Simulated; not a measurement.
# ZrO2 (P2_1/c): Ta_Zr, q = 0, part 2 of 2

One charge state (0) of a substitutional impurity in ZrO2 (P2_1/c), run in a cell of 96 host atoms with 1 Zr taken out and 1 Ta put in.

Plane-wave PAW DFT, r2SCAN; relaxation and single points of a defect supercell.

So far: Starting point; Relaxing the atoms, r2SCAN.

### Step 3. Single point on the relaxed structure

Level of this step: plane-wave PAW DFT, r2SCAN; single point of a neutral defect supercell on the structure relaxed with r2SCAN; PAW set soft_1.

The relaxed structure is kept and the sampling changed to a 2×2×2 shifted mesh. This run also reports how far each state near the gap is spread, and the spin density at the nuclei.

The sampling is now a 2×2×2 shifted mesh.

q0_M1.point/input.yaml

```yaml
crystal:
  checkpoint: "../q0_M1.relax.run"
  host: checkpoint
basis:
  ecutwfc: 500
  xc_grid: 2
hamiltonian:
  xc: r2scan
  pseudopotentials: { kind: paw, paw: { folder: soft_1 } }
kpoints:
  mp_grid: { grid: [2, 2, 2], shift: [0.5, 0.5, 0.5] }
magnetization:
  spin_polarized: true
  initial_magnetization: 1
  spin_locking: { lock_magnetization: hard }
scf:
  occupations: { method: fermi_dirac, width: 0.01 }
  max_iter: 80
output:
  forces: true
  eigenvalues: true
  charged_corrections:
    epsilon: [[5.41, 0.0, 0.17], [0.0, 5.46, 0.0], [0.17, 0.0, 5.06]]
    static_epsilon: [[24.57, 0.0, 1.56], [0.0, 22.75, 0.0], [1.56, 0.0, 17.9]]
    defect_position: [0.638072, 0.521056, 0.60488]
  eigenstates: { localisation: true }
  populations: true
  efg: {}
  band_densities: [{ bands: [v1, v1] }, { bands: [c1, c1] }]
  write_density: true
  write_potential: true
  volumetric_format: npy
checkpoint:
  read: "../q0_M1.relax.run"
  write: "../q0_M1.point.run"
  compress: false
  write_wavefunctions: false
  write_every: 100000
```

On the command line:

```console
dft run input.yaml --threads 4 --pin off --max-ram 15073MiB --backend cpu --events-out ev --progress --plain --runs-dir out
```

Numbers of over 12 decimals in the logs are rounded to 6 here.

Log:

```text
[...]
crystal.checkpoint: the structure is that of <dir>, a `relax` run, at its step 8: its result, under r2scan at a charge of 0 e; 96 atoms read, 0 with a starting moment; crystal.structure_sha256 for this input is
Zr, Ta: output.efg is read without spin–orbit coupling, which moves field gradients at and beside such atoms by some per cent and up to a factor of two; PAW files take it under magnetization.noncollinear and magnetization.spin_orbit
[...]
Crystal: 96 atoms, lattice volume = 1132.759 Å³
Basis set: ecut = 500 eV, 28759 PW (Γ), exchange–correlation on 160×160×160 points (8 copies of the dense FFT grid, shifted against one another)
Bands: 481, of which v1, the nominal top of the filled ones, is band 385 counted from 1 (384 counted from 0)
Symmetry: 1 space group operations
[...]
k-points: 4 of 8 (time reversal used)
[...]
Stability of the state it starts from, as read at its close in the collinear treatment: not read, because the mixer in use, unlike msr1, does not test its closes by its own steps (another_mixer); its run was given moments
Starting moments: Σ|m| = 1 μB on 96 of 96 sites; this step starts from the density that it was given
[...]
SCF iter   9: F=-176571.194637 eV  HF=-176571.194637 eV  |F-HF|=1.02e-9  |Δ(HF+E_count)|=   5.18e-9  Δρ=9.64e-7 (↑9.64e-7 ↓6.66e-7)  dr2=1.78e-8  dr2_τ=2.85e-10  dr2_m=4.96e-10  M=1.000 μB ∫|m|=1.095 μB  ethr=3.33e-12  ⟨swp⟩=7.5  Hψ=19627  notcnv=0
SCF 1 converged in 9 iterations: F = -176571.194637 eV  dr2 = 1.78e-8
[...]
this state was not tested for a lower state beside it, because the mixer in use, unlike msr1, does not test its closes by its own steps (another_mixer; see scf.mixing.algorithm and scf.lower_state_search)
SCF converged after 9 iterations
Magnetization: 1.0000 μB (385.0000 up, 384.0000 down)
Absolute magnetization: 1.1062 μB (∫|ρ↑−ρ↓|, with the PAW one-centre terms)
[...]
Per-site moments (μB) at R_I (Å): [(0.00204822, 0.844042), (0.000328084, 0.845800), (0.00143408, 0.847419), [... 93 left out ...]
Free energy (F): -176571.194637 eV
[...]
Internal energy: -176571.194637 eV  (E = F + TS)
E sigma→0 (E₀):  -176571.194637 eV
Fermi energy:    14.058484 (↑ 14.060243, ↓ 12.114297) eV
[...]
--- Forces (eV/Å), atoms counted from 1 ---
  atom   1  Zr    -0.00424351     0.00109726    -0.00994643
  atom   2  Zr    -0.00480006    -0.00379510     0.00838270
  [... 21 atoms left out ...]
  atom  24  O      0.00857439     0.01280443     0.00673509
  [... 33 atoms left out ...]
  atom  58  O     -0.00695939     0.00539174     0.00378790
  [... 3 atoms left out ...]
  atom  62  Zr     0.00198641    -0.00296397    -0.00561670
  [... 5 atoms left out ...]
  atom  68  O      0.00499403     0.00005068    -0.00071324
  [... 8 atoms left out ...]
  atom  77  O      0.00289669     0.00216054    -0.00025620
  [... 10 atoms left out ...]
  atom  88  Ta     0.00212355    -0.01747394    -0.00723571
  [... 1 atom left out ...]
  atom  90  O      0.00735782    -0.00643855    -0.00367466
  atom  91  O     -0.01712490     0.00474428     0.00622069
  [... 1 atom left out ...]
  atom  93  O     -0.00710673     0.00121773    -0.00284645
  [... 3 atoms left out ...]
  max |Σ_I F_I| component: 1.00e-3 eV/Å
--- PAW observables at the nuclei: V_zz in 10²¹ V/m², potentials from the cell's mean, atoms counted from 1 ---
  atom   1  Zr V_zz =    +5.360732   η = 0.2915   by run symmetry: allowed
            electrostatic potential = -5924.591791 V   contact ρ = 508398.256739 e/Å³   contact ρ_s (e/Å³): all electrons +0.015243, valence +0.019353
  [... 44 lines on atoms farther from the defect left out ...]
  atom  24  O  V_zz =    +2.300755   η = 0.6622   by run symmetry: allowed
[...]
atom  58  O  V_zz =    +2.274914   η = 0.2772   by run symmetry: allowed
[...]
atom  62  Zr V_zz =    +4.955269   η = 0.2531   by run symmetry: allowed
[...]
atom  68  O  V_zz =    +1.849601   η = 0.8393   by run symmetry: allowed
[...]
atom  77  O  V_zz =    +1.687373   η = 0.8708   by run symmetry: allowed
[...]
atom  88  Ta V_zz =   +26.162027   η = 0.9922   by run symmetry: allowed
[...]
atom  90  O  V_zz =    +2.487601   η = 0.8508   by run symmetry: allowed
[...]
atom  91  O  V_zz =    +1.895540   η = 0.8053   by run symmetry: allowed
[...]
atom  93  O  V_zz =    -1.288185   η = 0.4237   by run symmetry: allowed
[...]
--- Band table (eV; the first three rows and the last of 8) ---
[...]
[... further k-points left out ...]
--- Löwdin populations: 96 sites ---
  site symbol       q [e]    m [muB]
     0     Zr     10.4412     0.0059
     1     Zr     10.4460     0.0008
  [... 21 atoms left out ...]
    23      O      6.6958    -0.0004
  [... 33 atoms left out ...]
    57      O      6.7422    -0.0016
  [... 3 atoms left out ...]
    61     Zr     10.4648     0.0443
  [... 5 atoms left out ...]
    67      O      6.7454     0.0085
  [... 8 atoms left out ...]
    76      O      6.6961    -0.0044
  [... 10 atoms left out ...]
    87     Ta     11.4106     0.6541
  [... 1 atom left out ...]
    89      O      6.6984    -0.0012
    90      O      6.7414     0.0050
  [... 1 atom left out ...]
    92      O      6.7452     0.0046
  [... 3 atoms left out ...]
  spilling = 0.004173 (of n_electrons = 769.000000)
--- Band densities, each state counted as filled ---
  window                                       electrons  max residual (eV)  cut levels
  bands: [v1, v1]                    1.000000 + 1.000000             7.8e-5           0
  bands: [c1, c1]                    1.000000 + 1.000000             1.4e-4           0
```

Elapsed: 12 min, on 4 threads of Arm Neoverse V2, shared host; peak memory 12 GiB; 47 min of CPU time.

The column dr2 measures how far the density is from self-consistency, as an energy; F and HF (Harris–Foulkes) agree once it is small.

Under r2SCAN at a 2×2×2 shifted mesh the largest force component on this structure is 0.02 eV/Å.

From eigenstates.tsv, first k-point; energies on the run's zero. The participation number counts the atoms that a state is spread over, of 96; bands count from 0.

| spin | band | energy (eV) | occupation | participation | largest share on | share |
| --- | --- | --- | --- | --- | --- | --- |
| down | 378 | 9.581 | 1.00 | 47.4 | O12 | 0.04 |
| down | 379 | 9.617 | 1.00 | 47.3 | O18 | 0.04 |
| down | 380 | 9.693 | 1.00 | 66.1 | O66 | 0.03 |
| down | 381 | 9.729 | 1.00 | 43.9 | O18 | 0.04 |
| down | 382 | 9.906 | 1.00 | 28.9 | O24 | 0.05 |
| down | 383 | 9.934 | 1.00 | 29.6 | O18 | 0.05 |
| down | 384 | 14.296 | 0.00 | 63.3 | Ta88 | 0.04 |
| down | 385 | 14.411 | 0.00 | 64.5 | Zr62 | 0.03 |
| down | 386 | 14.491 | 0.00 | 62.1 | Ta88 | 0.04 |
| down | 387 | 14.594 | 0.00 | 32.9 | Ta88 | 0.12 |
| down | 388 | 14.625 | 0.00 | 50.0 | Zr3 | 0.04 |
| up | 379 | 9.614 | 1.00 | 47.6 | O18 | 0.04 |
| up | 380 | 9.690 | 1.00 | 65.9 | O66 | 0.03 |
| up | 381 | 9.727 | 1.00 | 43.9 | O18 | 0.04 |
| up | 382 | 9.905 | 1.00 | 29.6 | O24 | 0.05 |
| up | 383 | 9.933 | 1.00 | 30.3 | O18 | 0.05 |
| up | 384 | 13.841 | 1.00 | 4.5 | Ta88 | 0.46 |
| up | 385 | 14.267 | 0.00 | 33.9 | Ta88 | 0.13 |
| up | 386 | 14.417 | 0.00 | 45.6 | Ta88 | 0.09 |
| up | 387 | 14.477 | 0.00 | 38.6 | Ta88 | 0.11 |
| up | 388 | 14.567 | 0.00 | 50.4 | Ta88 | 0.05 |
| up | 389 | 14.627 | 0.00 | 48.1 | Zr1 | 0.05 |

Under r2SCAN at the first k-point of a 2×2×2 shifted mesh, the highest filled state is spin up, spread over 4 of 96 atoms, and the lowest empty one, 0.43 eV above it, is spin up, spread over 34 of 96 atoms.

Valence electrons by atom (Löwdin), nearest atoms first, with the excess over far atoms of the same element, which can also hold differences between inequivalent host sites (the log counts sites from 0):

| atom | distance from the centre (Å) | electrons | excess |
| --- | --- | --- | --- |
| Ta88 | 0.03 | 11.411 | - |
| O90 | 2.00 | 6.698 | -0.030 |
| O24 | 2.01 | 6.696 | -0.032 |
| O77 | 2.08 | 6.696 | -0.032 |
| O68 | 2.11 | 6.745 | 0.017 |
| O91 | 2.15 | 6.741 | 0.013 |
| O58 | 2.22 | 6.742 | 0.014 |
| O93 | 2.23 | 6.745 | 0.017 |

The largest moments in the atoms' spheres: Ta88 0.29, Zr14 0.02, Zr62 0.02, Zr49 0.01, O68 0.01, Zr75 0.01 μB.

Isotropic hyperfine couplings from the contact spin densities (Fermi contact term with core polarisation, no dipolar part), the largest:

| atom | isotope | distance from the centre (Å) | contact spin density (e/Å³) | A (MHz) |
| --- | --- | --- | --- | --- |
| Ta88 | 181Ta | 0.03 | -4.23 | -339.5 |
| Zr87 | 91Zr | 3.44 | 0.209 | -12.9 |
| Zr62 | 91Zr | 3.41 | -0.156 | 9.6 |
| Zr75 | 91Zr | 3.44 | -0.0678 | 4.2 |
| Zr14 | 91Zr | 3.92 | -0.0608 | 3.8 |
| Zr50 | 91Zr | 6.31 | 0.0330 | -2.0 |
| Zr40 | 91Zr | 5.15 | -0.0315 | 1.9 |
| O93 | 17O | 2.23 | 0.0186 | -1.7 |
| O72 | 17O | 3.62 | 0.0186 | -1.7 |
| Zr38 | 91Zr | 3.93 | -0.0244 | 1.5 |

Spin density in the ab plane at fractional z = 0.605, through the centre, with atoms of Zr and O and Ta within 0.45 Å of it.

Ten even steps from '0' (-0.01 e/Å³) to '9' (0.33 e/Å³), each cell a mean:
```
00000000000000000000000000000
00000000000000000000000000000
00000000000000000000000000000
00000000000000000000000000000
00000000000000000000000000000
00000000000000000000000000000
00000000000000000000000000000
00000000000000000000000000000
00000000000000000011100000000
00000000000000001025100000000
00000000000000028712231000000
00000000000000026612983100000
00000000000000000141442100000
00000000000000000131011000000
00000000000000000000000000000
00000000000000000000000000000
00000000000000000000000000000
00000000000000000000000000000
00000000000000000000000000000
00000000000000000000000000000
00000000000000000000000000000
00000000000000000000000000000
00000000000000000000000000000
00000000000000000000000000000
```
Columns run along a (10.3 Å), rows up along b (10.5 Å). Atoms in or near the plane, at fractional coordinates: Zr at (0.36, 0.27), Zr at (0.14, 0.02), O at (0.47, 0.41), Zr at (0.36, 0.77), Zr at (0.14, 0.52), O at (0.47, 0.91), Zr at (0.86, 0.28), Zr at (0.64, 0.02), O at (0.97, 0.42), Zr at (0.86, 0.77), Ta at (0.64, 0.52), O at (0.97, 0.92).

Valence density in the ab plane at fractional z = 0.605, through the centre, with atoms of Zr and O and Ta within 0.45 Å of it. It is the smooth field of the valence electrons, not physical close to the nuclei.

Values in e/Å³, 13 rows by 16 columns, each cell a mean:
```
1.5 1.1 1.9 0.6 0.1 0.1 0.6 2.7 1.5 1.1 1.9 0.7 0.1 0.1 0.6 3.0
1.2 0.2 0.1 0.2 0.2 0.3 0.8 2.7 1.3 0.2 0.1 0.2 0.2 0.4 0.8 2.7
0.1 0.0 0.0 0.1 0.6 2.7 2.2 0.4 0.1 0.0 0.0 0.1 0.7 2.8 2.2 0.4
0.5 0.2 0.1 0.1 0.5 2.0 1.5 0.4 0.4 0.2 0.1 0.1 0.5 1.9 1.5 0.4
0.8 0.5 0.3 0.2 0.3 0.3 0.2 0.3 0.9 0.5 0.3 0.2 0.3 0.3 0.2 0.3
0.3 1.8 3.0 1.2 0.2 0.1 0.1 0.1 0.4 2.1 3.4 1.4 0.3 0.1 0.1 0.1
0.7 2.3 3.5 1.5 0.1 0.1 0.2 0.8 0.8 2.5 3.9 1.8 0.2 0.1 0.2 0.9
1.8 0.4 0.5 0.3 0.1 0.1 0.7 3.9 2.3 0.5 0.5 0.3 0.2 0.1 0.8 3.9
0.4 0.1 0.1 0.1 0.4 1.4 1.2 1.0 0.5 0.1 0.1 0.1 0.5 1.5 1.3 0.9
0.2 0.1 0.0 0.1 0.7 3.0 2.4 0.4 0.2 0.1 0.0 0.1 0.8 3.1 2.2 0.3
0.9 0.4 0.1 0.1 0.3 0.7 0.5 0.4 0.8 0.4 0.1 0.1 0.3 0.7 0.4 0.4
0.5 0.8 1.3 0.5 0.3 0.2 0.1 0.2 0.5 0.8 1.2 0.5 0.3 0.2 0.1 0.2
0.4 2.7 4.0 1.8 0.1 0.1 0.1 0.2 0.3 2.7 4.0 1.8 0.1 0.1 0.1 0.2
```
Columns run along a (10.3 Å), rows up along b (10.5 Å). Atoms in or near the plane, at fractional coordinates: Zr at (0.36, 0.27), Zr at (0.14, 0.02), O at (0.47, 0.41), Zr at (0.36, 0.77), Zr at (0.14, 0.52), O at (0.47, 0.91), Zr at (0.86, 0.28), Zr at (0.64, 0.02), O at (0.97, 0.42), Zr at (0.86, 0.77), Ta at (0.64, 0.52), O at (0.97, 0.92).

Electrostatic potential energy in the ab plane at fractional z = 0.605, through the centre, with atoms of Zr and O and Ta within 0.45 Å of it. With pseudopotentials it is smooth inside the atoms' cores, unlike the true potential.

Values in eV, 13 rows by 16 columns, each cell a mean:
```
 -2 -11 -24  -4  11  14  11 -11  -2 -12 -25  -5  11  14  11 -13
  5  14  12  13  10   3   2 -12   3  13  12  13  10   3   2 -11
 15  17  16  13  -5 -36 -29   4  15  17  16  13  -5 -36 -29   4
 13  16  15  12  -1 -26 -20   6  13  16  15  12  -1 -26 -20   7
  8   9   6  10  12  10  11  14   7   9   6  10  12  10  11  14
  8 -24 -37 -14  11  15  16  16   9 -19 -36 -13  11  16  16  16
  4 -30 -42 -20  10  15  16   8   4 -25 -41 -17  11  15  16   7
 -5   6   0   8  12  12   8 -21  -9   7   1   8  12  11   6 -21
 14  16  15  13   4 -17 -13   2  12  16  15  13   1 -20 -13   4
 15  17  16  12  -6 -39 -33   3  15  17  16  12  -9 -40 -30   5
  8  14  13  13   8  -3   0  11   9  14  13  12   8  -2   2  12
 10  -5 -15   1  12  14  15  15  10  -4 -15   1  12  14  15  16
  5 -35 -46 -24   9  15  16  15   5 -35 -46 -25   9  15  17  15
```
Columns run along a (10.3 Å; values clipped at the 3rd and 97th percentile), rows up along b (10.5 Å). Atoms in or near the plane, at fractional coordinates: Zr at (0.36, 0.27), Zr at (0.14, 0.02), O at (0.47, 0.41), Zr at (0.36, 0.77), Zr at (0.14, 0.52), O at (0.47, 0.91), Zr at (0.86, 0.28), Zr at (0.64, 0.02), O at (0.97, 0.42), Zr at (0.86, 0.77), Ta at (0.64, 0.52), O at (0.97, 0.92).

From the caveats of place-levels on the r2SCAN run of this state at a 2×2×2 shifted mesh, each cut to its opening words:

- charge 0 (1 μB): flagged: stability check not made

### Step 4. Outcome

```
charge                                                                 : 0
total moment                                                           : 1.00 μB, locked in the input
energy gained in the first finished relaxation of this state as set up : 1.96 eV, from the randomly displaced start
largest displacement from the ideal sites                              : 0.10 Å
neighbours of Ta88                                                     : O 2.00, O 2.04, O 2.07, O 2.12, O 2.13, O 2.21, O 2.22 Å
move of Ta88 off its site                                              : 0.03 Å
highest filled state at the first k-point                              : spin up, spread over 4 of 96 atoms
lowest empty state at the first k-point                                : 0.43 eV above it, spin up, spread over 34 of 96 atoms
largest contact hyperfine coupling                                     : -339 MHz (181Ta, Ta88)
```

What this shows: At charge 0 the cell relaxes by 1.96 eV from its start (a figure that depends in part on that start) in its first finished relaxation; after the last one (r2SCAN) atoms stand up to 0.10 Å from the ideal sites; at the first k-point the highest filled state is spread over 4 of 96 atoms and the lowest empty one lies 0.43 eV above it. place-levels (r2SCAN) holds charge 0 at 1 μB, and puts (+1/0) at 3.90 eV and (0/−1) at 4.21 eV above the valence top, with a gap of 4.16 eV. The energy fell by 1.963 eV from the randomly displaced start; against the sites as typed, O68 ends farthest off, by 0.10 Å, once the mean shift is taken out. Keep in mind: r2SCAN makes the gap too small and tends to spread out bound carriers; spin–orbit coupling, which can matter with heavy atoms, is left out.

[Logs are printed without paths, hosts, clocks, repeated set-up lines and the standing remarks that a program may print on its own settings, such as how far it seeks lower states.]

[Hosts, paths, dates, database ids (printed as entryN), source tags and the programs' standing remarks are cut or masked in the printed files.]

[A defect's name tells the site on which it was built; relaxed atoms can leave that site.]

[For some hosts the program warned that the k-mesh of the response run may be too coarse for force constants and the static dielectric constant; such warnings are not shown here.]
